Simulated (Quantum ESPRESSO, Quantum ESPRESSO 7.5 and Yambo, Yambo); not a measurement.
# MoSeS (2H monolayer (Janus)): one start, several treatments of the self-energy

Wanted: the gap of MoSeS (2H monolayer (Janus)) under several approximations, with cost.

Program: Quantum ESPRESSO 7.5 and Yambo 5.3.0. Level of theory: PBE and many-body steps on it, plane waves. Results are calculated unless marked as measured.

**The experiments to reproduce.**

- Gap 1.755 eV: optical gap, A-exciton transition energy from PL; photoluminescence; 77 K; monolayer (exfoliated MoSe2 monolayer thermally sulfurized at 800 C) on SiO2/Si (“Lifetime of Excitons in Janus Monolayer MoSSe Prepared from Exfoliated MoSe2”, 2021, arxiv:2112.11211).

## 1. Starting point

The cell holds 3 atoms: 1 Mo, 1 S and 1 Se. Cell: a = 3.252 Å, b = 3.252 Å, c = 16.000 Å, α = 90.0°, β = 90.0°, γ = 120.0°. Vacuum lies along c.

The structure was relaxed with PBE. The runs that relaxed it are not among those shown.

## 2. Empty states on the mesh, 9×9×1 mesh, 212 bands

This step: Quantum ESPRESSO 7.5; DFT, PBE, plane waves, norm-conserving pseudopotentials.

The sums over transitions need many empty states on a uniform mesh; this step solves for them.

Contents of pw.in:

```
&control
  calculation = 'nscf'
  prefix = 'x'
  outdir = 'o'
  pseudo_dir = 'pseudo'
/
&system
  ibrav = 0
  nat = 3
  ntyp = 3
  ecutwfc = 78.0
  nbnd = 212
  force_symmorphic = .true.
/
&electrons
  conv_thr = 1e-9
  electron_maxstep = 80
  diago_full_acc = .true.
  diago_thr_init = 5e-6
/
ATOMIC_SPECIES
  Mo 95.95 Mo.upf
  S 32.06 S.upf
  Se 78.971 Se.upf
CELL_PARAMETERS angstrom
  3.2520898980 0.0000000000 0.0000000000
  -1.6260449490 2.8163924670 0.0000000000
  0.0000000000 0.0000000000 16.0000000000
ATOMIC_POSITIONS crystal
  Mo 0.3333333333 0.6666666667 0.5036921113
  S 0.6666666667 0.3333333333 0.5991881220
  Se 0.6666666667 0.3333333333 0.3971197667
K_POINTS automatic
  9 9 1 0 0 0
```

The run is started by

```sh
$ OMP_NUM_THREADS=1 mpirun -n 4 pw.x -nk 4 -in pw.in > pw.out
```

The log of the run:

```text
Program PWSCF v.7.5 starts

     This program is part of the open-source Quantum ESPRESSO suite
     for quantum simulation of materials; please cite
         "P. Giannozzi et al., J. Phys.:Condens. Matter 21 395502 (2009);
         "P. Giannozzi et al., J. Phys.:Condens. Matter 29 465901 (2017);
         "P. Giannozzi et al., J. Chem. Phys. 152 154105 (2020);
     in publications or presentations arising from this work. More details at

     Atomic positions and unit cell read from directory:
     o/x.save/

     Message from routine setup:
[...]
30.3446  30.6536  31.1738  31.3938  31.5875  31.9934  32.0364  32.1053
     [... 15 further rows ...]
    67.7436  67.9852  68.0497  68.2564  68.4874  68.4924  68.7668  68.8323
    68.9948  69.5727  69.6575  69.8336

          k = 0.0000 0.3849 0.0000 ( 11539 PWs)   bands (ev):

     [... further k-points ...]

     highest occupied, lowest unoccupied level (ev):     1.0245    2.5821

     XML data file, pseudopotentials, collected wavefunctions

=------------------------------------------------------------------------------=
   JOB DONE.
=------------------------------------------------------------------------------=
```

The job ended after 67 s (4 MPI ranks of Arm Neoverse V2, shared host; peak memory 1.1 GiB).

This step gave:

```yaml
gap: 1.558 eV
k_of_the_valence_top: 0, 0, 0
k_of_the_conduction_bottom: 0.3333, 0.3333, 0
least_direct_gap: 1.565 eV
k_points_computed: 12
lowest_point_of_the_top_converged_band_above_the_valence_top: 67.3668 eV
```

On this mesh the gap is 1.558 eV.

The density comes from a self-consistent run that is not shown.

## 3. Conversion and set-up

This step: Yambo 5.3.0; conversion and set-up on PBE, plane waves, norm-conserving pseudopotentials.

The states are converted to the many-body program's format and the q mesh is built.

The run is started by

```sh
$ (cd o/x.save; p2y > p2y.log; mv SAVE ../..); yambo > setup.log
```

The log of the run:

```text
 Yambo, version 5.3.0

 [02] CORE Variables Setup
 =========================

  [02.01] Unit cells
  ==================

  Cell kind             :  HCP
  Atoms in the cell     :  Mo  S  Se
  number of Mo atoms    :  1
  number of S  atoms    :  1
  number of Se atoms    :  1

  List of atomic masses
  Mass of Mo    :  95.95000
  Mass of S     :  32.06000
  Mass of Se    :  78.97100

  List of atomic coordinates    : [cc]
  Mo1       : -0.30728E-09   3.5481       15.229      order 1
  S1       :   3.07278   1.77407  18.11682  order 2
[...]
K/Q-points units:
 rlu = crystal or reduced units; cc = cartesian coordinates; iku = interal k-units

 Q [ 1]         [rlu]:  0.000000  0.000000  0.000000
 Q [ 2]         [rlu]: -0.73803E-18  0.11111       0.0000
 Q [ 3]         [rlu]: -0.14761E-17  0.22222       0.0000
[...]
Q [ 8]         [rlu]:  0.111111  0.333333  0.000000
 Q [ 9]         [rlu]:  0.111111  0.444444  0.000000
 Q [10]         [rlu]:  0.222222  0.222222  0.000000
 Q [11]         [rlu]:  0.222222  0.333333  0.000000
 Q [12]         [rlu]:  0.333333  0.333333  0.000000

  [03.01] X indexes
  =================

   [03.01.01] Sigma indexes
   ========================

 [06] Game Over & Game summary
```

## 4. G0W0, Godby-Needs plasmon pole

Now the one-shot GW correction: screening in the RPA, then the self-energy of the levels asked for.

This step: G0W0 on PBE, plane waves, norm-conserving pseudopotentials.

Contents of gw2.in:

```
HF_and_locXC
gw0
dyson
ppa
em1d
rim_cut
rim_w
RandQpts= 3000000
RandGvec= 100 RL
CUTGeo= "slab z"
RandGvecW= 9 RL
EXXRLvcs= 78 Ry
VXCRLvcs= 312 Ry
Chimod= "HARTREE"
% BndsRnXp
 1 | 108 |
%
NGsBlkXp= 9.5 Ry
% LongDrXp
 1 | 1 | 0 |
%
% GbndRnge
 1 | 108 |
%
DysSolver= "n"
ExtendOut
PPAPntXp= 27.21138 eV
% QPkrange
 1 | 1 | 17 | 20 |
 12 | 12 | 17 | 20 |
%
```

The run is started by

```sh
$ OMP_NUM_THREADS=1 mpirun -n 4 yambo -F gw2.in -J gw2 -C gw2 > gw2.log
```

The log of the run:

```text
 Yambo, version 5.3.0

 [02] CORE Variables Setup
 =========================

  [... cell, symmetries and grids as in the set-up ...]

  [02.05] Energies & Occupations
  ==============================

  [X] === General ===
  [X] Electronic Temperature                        :  0.000000  0.000000 [eV K]
  [X] Bosonic    Temperature                        :  0.000000  0.000000 [eV K]
  [X] Finite Temperature mode                       : no
  [X] El. density                                   :  0.24566E+24 [cm-3]
  [X] Fermi Level                                   :  1.024497 [eV]

  [X] === Gaps and Widths ===
  [X] Conduction Band Min                           :  1.557640 [eV]
  [X] Valence Band Max                              :  0.000000 [eV]
  [X] Filled Bands                                  :  18
  [X] Empty Bands                                   :   19  212
  [X] Direct Gap                                    :  1.565493 [eV]
  [X] Direct Gap localized at k                     :  12
  [X] Indirect Gap                                  :  1.557640 [eV]
  [X] Indirect Gap between kpts                     :   1  12
  [X] Last valence band width                       :  0.884933 [eV]
  [X] 1st conduction band width                     :  1.241710 [eV]

 [03] Transferred momenta grid and indexing
 ==========================================

 IBZ Q-points                                      :  12
 BZ  Q-points                                      :   81

 K/Q-points units:
 rlu = crystal or reduced units; cc = cartesian coordinates; iku = interal k-units

 Q [ 1]         [rlu]:  0.000000  0.000000  0.000000
 Q [ 2]         [rlu]: -0.73803E-18  0.11111       0.0000
 Q [ 3]         [rlu]: -0.14761E-17  0.22222       0.0000
 Q [ 4]         [rlu]: -0.22141E-17  0.33333       0.0000
 Q [ 5]         [rlu]: -0.29521E-17  0.44444       0.0000
 Q [ 6]         [rlu]:  0.111111  0.111111  0.000000
 Q [ 7]         [rlu]:  0.111111  0.222222  0.000000
 Q [ 8]         [rlu]:  0.111111  0.333333  0.000000
 Q [ 9]         [rlu]:  0.111111  0.444444  0.000000
 Q [10]         [rlu]:  0.222222  0.222222  0.000000
 Q [11]         [rlu]:  0.222222  0.333333  0.000000
 Q [12]         [rlu]:  0.333333  0.333333  0.000000

 [04] Coloumb potential Random Integration (RIM)
 ===============================================

 Performing RIM of v_slab

  [04.01] RIM initialization
  ==========================

  * Diagonal components only detected *

  8 x (sBL volume)        :  0.024773 [a.u.]
  sBZ random points       :  3000000
  Points outside the sBZ  :  24001124
  RL volume               :  0.250823 [a.u.]
  Integrated volume       :  0.250811 [a.u.]

  [04.02] RIM integrals
  =====================

  Gamma point sphere radius             :  0.030800 [a.u.]
  Points outside the sphere             :  2398760
  [Int_sBZ(q=0) 1/q^2]*(Vol_sBZ)^(-1/3) =:  7.357325
                                 should be <:  7.795600

  Summary of Coulomb integrals for non-metallic bands |Q|[au] RIM/Bare

  Q [1] 0.100000E-4 0.943779 * Q [2] 0.131173 0.942113
  Q [6] 0.227199 1.005656 * Q [3] 0.262347 1.011241
  Q [7] 0.347052 1.013492 * Q [4] 0.393520 1.012267
  Q [10] 0.454398 1.010283 * Q [8] 0.472952 1.009666
  Q [5] 0.524693 1.008147 * Q [11] 0.571771 1.006994
  Q [9] 0.601111 1.006359 * Q [12] 0.681596 1.004993
  Non-periodic chartesian directions : none
  Optical renormalization            :  30.23562 [au]
  Polarizability dimension           : length

 [05] Coloumb potential CutOffslab
 =================================

 Cut directionsZ
 Slab Cutoff:Z
 Symmetry test passed : yes

 [06] Dipoles
 ============

  [06.01] Setup: observables and procedures
  =========================================

  [WARNING] [x,Vnl] slows the Dipoles computation. To neglect it rename the ns.kb_pp file

 [07] Dynamic Dielectric Matrix (PPA)
 ====================================

 [WR./gw2//ndb.pp]---------------------------------------------------------------
[...]
<18|nlXC|18> = -16.31466 -0.53757E-18 <18|lXC|18> = -15.25289  0.000000
 <19|nlXC|19> = -11.40945 -0.26186E-18 <19|lXC|19> = -15.67874  0.94408E-16
 <20|nlXC|20> = -11.40945 -0.77577E-18 <20|lXC|20> = -15.67874  0.000000

  Corrections @ K [12] :  [eV]
 <17|nlXC|17> = -18.08170  0.35249E-17 <17|lXC|17> = -14.75906 -0.14161E-15
 <18|nlXC|18> = -16.84975 -0.17422E-16 <18|lXC|18> = -16.30609  0.94408E-16
 <19|nlXC|19> = -13.51683  0.17617E-18 <19|lXC|19> = -17.52540  0.000000
 <20|nlXC|20> = -10.73785 -0.67878E-19 <20|lXC|20> = -15.45233  0.47204E-16

  [08.01] Hartree-Fock occupations report
  =======================================

  [Hartree-Fock] === General ===
  [Hartree-Fock] Electronic Temperature             :  0.000000  0.000000 [eV K]
  [Hartree-Fock] Bosonic    Temperature             :  0.000000  0.000000 [eV K]
  [Hartree-Fock] Finite Temperature mode            : no
  [Hartree-Fock] El. density                        :  0.24566E+24 [cm-3]
  [Hartree-Fock] Fermi Level                        :  1.024497 [eV]

  [Hartree-Fock] === Gaps and Widths ===
  [Hartree-Fock] Conduction Band Min                :  1.787534 [eV]
  [Hartree-Fock] Valence Band Max                   : -0.079433 [eV]
  [Hartree-Fock] Filled Bands                       :  18
  [Hartree-Fock] Empty Bands                        :   19  212
  [Hartree-Fock] Direct Gap                         :  2.120907 [eV]
  [Hartree-Fock] Direct Gap localized at k          :  11
  [Hartree-Fock] Indirect Gap                       :  1.866967 [eV]
  [Hartree-Fock] Indirect Gap between kpts          :   2   7
  [Hartree-Fock] Last valence band width            :  0.982335 [eV]
  [Hartree-Fock] 1st conduction band width          :  5.281108 [eV]

 [09] Dyson equation: Newton solver
 ==================================

  [09.01] RIM-W interpolation
  ===========================

  [WARNING] RIM-W works only for 2D semiconductors with slab cutoff
  Found compatible q grid: 2D
  q_min[ 1 ]:  0.11111      0.23176E-11   0.0000     [rlu]
   0.111111  0.055556  0.000000 [iku]
  q_min[ 2 ]:  0.73803E-18  0.11111       0.0000     [rlu]
   0.73803E-18  0.11111       0.0000     [iku]
  G-vectors :   9
  G-vectors loaded:   61
  Number of interpolated frequencies:  2

  Evaluating coefficients q = 0
  Evaluating coefficients q = 0

  [09.02] RIM-W integrals
  =======================

  8 x (sBL volume)        :  0.024773 [a.u.]
  sBZ random points       :  3000000
  Points outside the sBZ  :  24001124
  RL volume               :  0.250823 [a.u.]
  Integrated volume       :  0.250811 [a.u.]

  [09.03] RIM integrals
  =====================

  Comparison between head Wc = W - v averages: < Wc > [au] RIM-W/RIM

   < -Wc [Q = 1] > 0.291714E-1 0.461288E-4 * < -Wc [Q = 2] > 0.005372 0.005260
   < -Wc [Q = 3] > 0.001126 0.001110 * < -Wc [Q = 4] > 0.409055E-3 0.405567E-3
   < -Wc [Q = 5] > 0.192759E-3 0.191705E-3 * < -Wc [Q = 6] > 0.001592 0.001564
   < -Wc [Q = 7] > 0.563579E-3 0.558073E-3 * < -Wc [Q = 8] > 0.254227E-3 0.252746E-3
   < -Wc [Q = 9] > 0.133745E-3 0.133200E-3 * < -Wc [Q = 10] > 0.282823E-3 0.281154E-3
   < -Wc [Q = 11] > 0.153849E-3 0.153249E-3 * < -Wc [Q = 12] > 0.949407E-4 0.946683E-4

  Comparison between head Wc = W - v averages: < Wc > [au] RIM-W/RIM

   < -Wc [G = 1,G`=0] > 0.291714E-1 0.461288E-4 * < -Wc [G = 2,G`=0] >-0.001336 0.000000
   < -Wc [G = 3,G`=0] >-0.001336 0.000000 * < -Wc [G = 4,G`=0] >-0.107096E-4  0.00000
   < -Wc [G = 5,G`=0] >-0.107100E-4  0.00000 * < -Wc [G = 6,G`=0] > 0.105216E-3  0.00000
   < -Wc [G = 7,G`=0] > 0.105216E-3  0.00000 * < -Wc [G = 8,G`=0] >-0.123948E-4  0.00000
   < -Wc [G = 9,G`=0] >-0.123947E-4  0.00000

 [10] G0W0 (W PPA)
 =================

 [  GW  ] Bands range     :    1  108
 [GW/PPA] G damping       :  0.100000 [eV]

 QP @ state[ 1 ] K range:  1  1
 QP @ state[ 1 ] b range:  17  20
 QP @ state[ 2 ] K range:  12  12
 QP @ state[ 2 ] b range:  17  20

  Sc/G bands                                       :    1  108
  Sc/G damping                                     :  0.100000 ev
  Sc bands terminator                              : no
  Sx RL components                                 :  11539

  QP @ state[ 1 ] K range                          :  1  1
  QP @ state[ 1 ] b range                          :  17  20
  QP @ state[ 2 ] K range                          :  12  12
  QP @ state[ 2 ] b range                          :  17  20
  GF energies kind                                 : Perdew, Burke & Ernzerhof(X)+Perdew, Burke & Ernzerhof(C)
  GF WF`s kind                                     : Perdew, Burke & Ernzerhof(X)+Perdew, Burke & Ernzerhof(C)
  Xs energies kind                                 : Perdew, Burke & Ernzerhof(X)+Perdew, Burke & Ernzerhof(C)
  Xs WF`s kind                                     : Perdew, Burke & Ernzerhof(X)+Perdew, Burke & Ernzerhof(C)

 [14] Game Over & Game summary
```

This step gave:

```
G0W0 gap on the points computed              : 2.490 eV
starting gap on the mesh                     : 1.558 eV
k of the valence top                         : 0.3333, 0.3333, 0
k of the conduction bottom                   : 0.3333, 0.3333, 0
least direct G0W0 gap on the computed points : 2.490 eV
Z at the valence top                         : 0.7482
Z at the conduction bottom                   : 0.7428
```

The gap on the mesh goes from 1.56 eV to 2.49 eV, a correction of +0.93 eV.

[end of part 1 of 2]

[Paths, hosts, dates, memory and timing lines, banners, echoed tables and standing remarks are left out of the program output.]

[Logs are printed without paths, hosts, clocks, repeated set-up lines and the standing remarks that a program may print on its own settings, such as how far it seeks lower states.]

[Runs of the session that timed out or met a known fault of the program may be left out.]

[Hosts, paths, dates, database ids (printed as entryN), source tags and the programs' standing remarks are cut or masked in the printed files.]
